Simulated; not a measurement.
# CrBr2 (model structure): what the settings do to the optical spectrum, part 2 of 2

Aim: to see which settings the spectrum of CrBr2 (model structure) depends on, and what each costs. The cell was made here by substitution or stacking, whether or not such a phase is known.

DFT, PBE+U, plane-wave PAW, default files, scalar-relativistic, independent-particle optical response without local fields.

So far. Step 4 (Spin-orbit coupling): The static polarisability goes from 1.79 to 1.80 Å, the least direct gap goes from 1.36 to 1.35 eV and the onset goes from 2.50 to 2.42 eV, at 4.6 times the base run's time. Step 5 (Scissors of 0.5 eV): The static polarisability goes from 1.79 to 1.65 Å, the least direct gap goes from 1.36 to 1.86 eV, the onset goes from 2.50 to 2.99 eV and the strongest peak goes from 8.20 to 8.70 eV, at about the same cost.

## (7) Biaxial strain, x -4.0 %, y -4.0 %

Deforming the cell changes overlaps and with them gaps and oscillator strengths.

File input.yaml:

```yaml
crystal:
  lattice:
    - [3.9052926837, 0.0, 0.0]
    - [-1.9526463418, 3.1631339426, 0.0]
    - [0.0, 0.0, 18.0]
  atoms:
    - { symbol: Br, position: [0.0176269304, 0.0352538608, 0.4166902795] }
    - { symbol: Br, position: [0.6490386321, 0.2980772642, 0.5833097205] }
    - { symbol: Cr, position: [0.3333344375, 0.666668875, 0.4999984255], spin: 3.0 }
magnetization:
  spin_polarized: true
kpoints:
  mp_grid: { grid: [8, 8, 1] }
scf:
  occupations: { method: gaussian, width: 0.02 }
hamiltonian:
  xc: pbe
  pseudopotentials: { kind: paw }
  hubbard: [{ species: Cr, l: d, u_eff: 3.7 }]
output:
  optics:
    e_range: [0, 12]
    de: 0.05
    sigma: 0.1
    nscf_kmesh: { grid: [16, 16, 1] }
    bands: { spectra_wanted_up_to: 12 }
```

The run is started by

```sh
> dft run input.yaml --threads 4 --pin off --max-ram 8192MiB --backend cpu --events-out ev --progress --plain --runs-dir out
```

Elapsed: 56 s, on 4 threads of Intel Xeon Platinum 8488C (Sapphire Rapids), shared host; peak memory 2.6 GiB.

Numbers from this step:

* absolute magnetization: 4.192 μB
* site moments: -0.03222, -0.03222, 3.545 μB
* static polarisability along x: 1.892 Å
* onset (0.5 % absorbance, or the direct gap if higher): 2.598 eV
* strongest absorbance peak: 11.48 eV
* peak absorbance: 14.18 %
* least direct gap on the mesh: 1.320 eV
* bands summed: 49
* spectra valid up to: 17.06 eV
* program's estimate of the k-sum error in Im epsilon: 0.86 %
* electrons in the f-sum: 18.00

The atoms keep their fractional positions in the strained cell; they aren't relaxed.

The absorbance of the free sheet, E ∥ x has structure finer than the step of the table below, so its rows give means over 0.5 eV, whole bins alone (the curve runs from 0 to 12 eV). Peaks (eV: height): base run 2.85: 4.01, 5.70: 8.85, 6.45: 10.8, 8.20: 12.4, 11.20: 12.1; biaxial strain, x -4.0 %, y -4.0 % 2.95: 3.85, 7.05: 11.3, 8.25: 13.3, 11.50: 14.1.

The runs together, line E ∥ x. The absorbance of the free sheet, E ∥ x by photon energy; means over each step:

```csv
photon energy (eV),base run (%),"biaxial strain, x -4.0 %, y -4.0 % (%)"
0.5,0,0
1.0,4.8e-4,0.00191
1.5,0.160,0.247
2.0,0.0536,0.0984
2.5,1.08,0.473
3.0,2.57,2.90
3.5,0.741,0.854
4.0,0.474,0.536
4.5,1.26,1.41
5.0,3.97,3.57
5.5,6.76,7.01
6.0,7.74,7.69
6.5,10.2,9.64
7.0,8.35,10.9
7.5,8.84,8.71
8.0,10.2,9.75
8.5,11.5,12.0
9.0,10.3,11.9
9.5,10.4,11.7
10.0,10.3,11.9
10.5,11.6,12.2
11.0,11.7,12.1
11.5,10.9,13.0
```

The static polarisability goes from 1.79 to 1.89 Å, the least direct gap goes from 1.36 to 1.32 eV and the onset goes from 2.50 to 2.60 eV, at about the same cost.

## (8) Line width, 0.2 eV

Only the lines' width or shape changes, not the transitions.

input.yaml, the sections that differ from step 7:

```yaml
crystal:
  lattice:
    - [4.0680132121, 0.0, 0.0]
    - [-2.0340066061, 3.2949311902, 0.0]
    - [0.0, 0.0, 18.0]
  atoms:
    - { symbol: Br, position: [0.0176269304, 0.0352538608, 0.4166902795] }
    - { symbol: Br, position: [0.6490386321, 0.2980772642, 0.5833097205] }
    - { symbol: Cr, position: [0.3333344375, 0.666668875, 0.4999984255], spin: 3.0 }
output:
  optics:
    e_range: [0, 12]
    de: 0.05
    sigma: 0.2
    nscf_kmesh: { grid: [14, 14, 1] }
    bands: { spectra_wanted_up_to: 12 }
# magnetization, kpoints, scf, hamiltonian: as in step 7
```

Run time: 52 s. Hardware: 4 threads; peak memory 2.2 GiB.

Read-outs, printed or worked out from the files:

```
absolute magnetization                                : 4.247 μB
site moments                                          : -0.04681, -0.04681, 3.616 μB
static polarisability along x                         : 1.787 Å
onset (0.5 % absorbance, or the direct gap if higher) : 2.437 eV
strongest absorbance peak                             : 11.15 eV
peak absorbance                                       : 11.95 %
least direct gap on the mesh                          : 1.361 eV
bands summed                                          : 51
spectra valid up to                                   : 16.56 eV
program's estimate of the k-sum error in Im epsilon   : 0.51 %
electrons in the f-sum                                : 17.93
```

The absorbance of the free sheet, E ∥ x has structure finer than the step of the table below, so its rows give means over 0.5 eV, whole bins alone (the curve runs from 0 to 12 eV). Peaks (eV: height): base run 2.85: 4.01, 5.70: 8.85, 6.45: 10.8, 8.20: 12.4, 11.20: 12.1; line width, 0.2 eV 2.85: 3.20, 6.60: 10.5, 8.30: 11.7, 11.15: 11.9.

The runs together, line E ∥ x. Absorbance of the free sheet, E ∥ x against photon energy; means over each step:

```csv
photon energy (eV),base run (%),"line width, 0.2 eV (%)"
0.5,0,0
1.0,4.8e-4,0.00498
1.5,0.160,0.144
2.0,0.0536,0.0684
2.5,1.08,1.15
3.0,2.57,2.43
3.5,0.741,0.787
4.0,0.474,0.542
4.5,1.26,1.31
5.0,3.97,3.89
5.5,6.76,6.70
6.0,7.74,7.88
6.5,10.2,9.95
7.0,8.35,8.55
7.5,8.84,8.77
8.0,10.2,10.2
8.5,11.5,11.4
9.0,10.3,10.4
9.5,10.4,10.5
10.0,10.3,10.4
10.5,11.6,11.5
11.0,11.7,11.7
11.5,10.9,10.9
```

The static polarisability stays at 1.79 Å, the least direct gap stays at 1.36 eV and the onset goes from 2.50 to 2.44 eV, at about the same cost.

## (9) Runs side by side

Missteps, static runs and runs along another axis are left out of this table.

Times are for 4 threads of Intel Xeon Platinum 8488C (Sapphire Rapids), shared host. The series side by side:

| no. | run | static polarisability along x (Å) | least direct gap on the mesh (eV) | onset (0.5 % absorbance, or the direct gap if higher) (eV) | time | memory (GiB) |
| --- | --- | --- | --- | --- | --- | --- |
| 1 | spectrum | 1.786 | 1.361 | 2.502 | 54 s | 2.3 |
| 2 | spin-orbit coupling | 1.799 | 1.354 | 2.420 | 4.2 min | 3.4 |
| 3 | scissors of 0.5 eV | 1.650 | 1.861 | 2.991 | 53 s | 2.3 |
| 4 | biaxial strain, x -4.0 %, y -4.0 % | 1.892 | 1.320 | 2.598 | 56 s | 2.6 |
| 5 | line width, 0.2 eV | 1.787 | 1.361 | 2.437 | 52 s | 2.2 |

## (10) Results

```json
{
 "static polarisability along x": "1.79 Å",
 "onset (0.5 % absorbance, or the direct gap if higher)": "2.50 eV",
 "strongest absorbance peak": "8.20 eV",
 "peak absorbance": "12.4 %"
}
```

In words: The static polarisability, missteps apart, moves most in “scissors of 0.5 eV” (-8 %) and “biaxial strain, x -4.0 %, y -4.0 %” (+6 %). It changes by under 1 % in “spin-orbit coupling” and “line width, 0.2 eV”. The absorbance passes 0.5 % only at 2.50 eV, 1.14 eV above the least direct gap: the lowest transitions are weak or forbidden for this polarisation, or few states take part. Across the runs of step 9 the static polarisability along x runs from 1.65 Å (scissors of 0.5 eV) to 1.89 Å (biaxial strain, x -4.0 %, y -4.0 %), while the wall time spans a factor of 4.8. Excitons and phonon-assisted transitions are missing, and so are local fields. In the base run ε includes the program's bounded estimate of what the bands above those summed add. The magnetic state comes from one start and need not be the lowest. In the base run the cell is 18.0 Å high, and the in-plane polarisability is (ε − 1) times that height over 4π; a run in another cell uses its own height.

[Logs are printed without paths, hosts, clocks, repeated set-up lines and the standing remarks that a program may print on its own settings, such as how far it seeks lower states.]

[Hosts, paths, dates, database ids (printed as entryN), source tags and the programs' standing remarks are cut or masked in the printed files.]
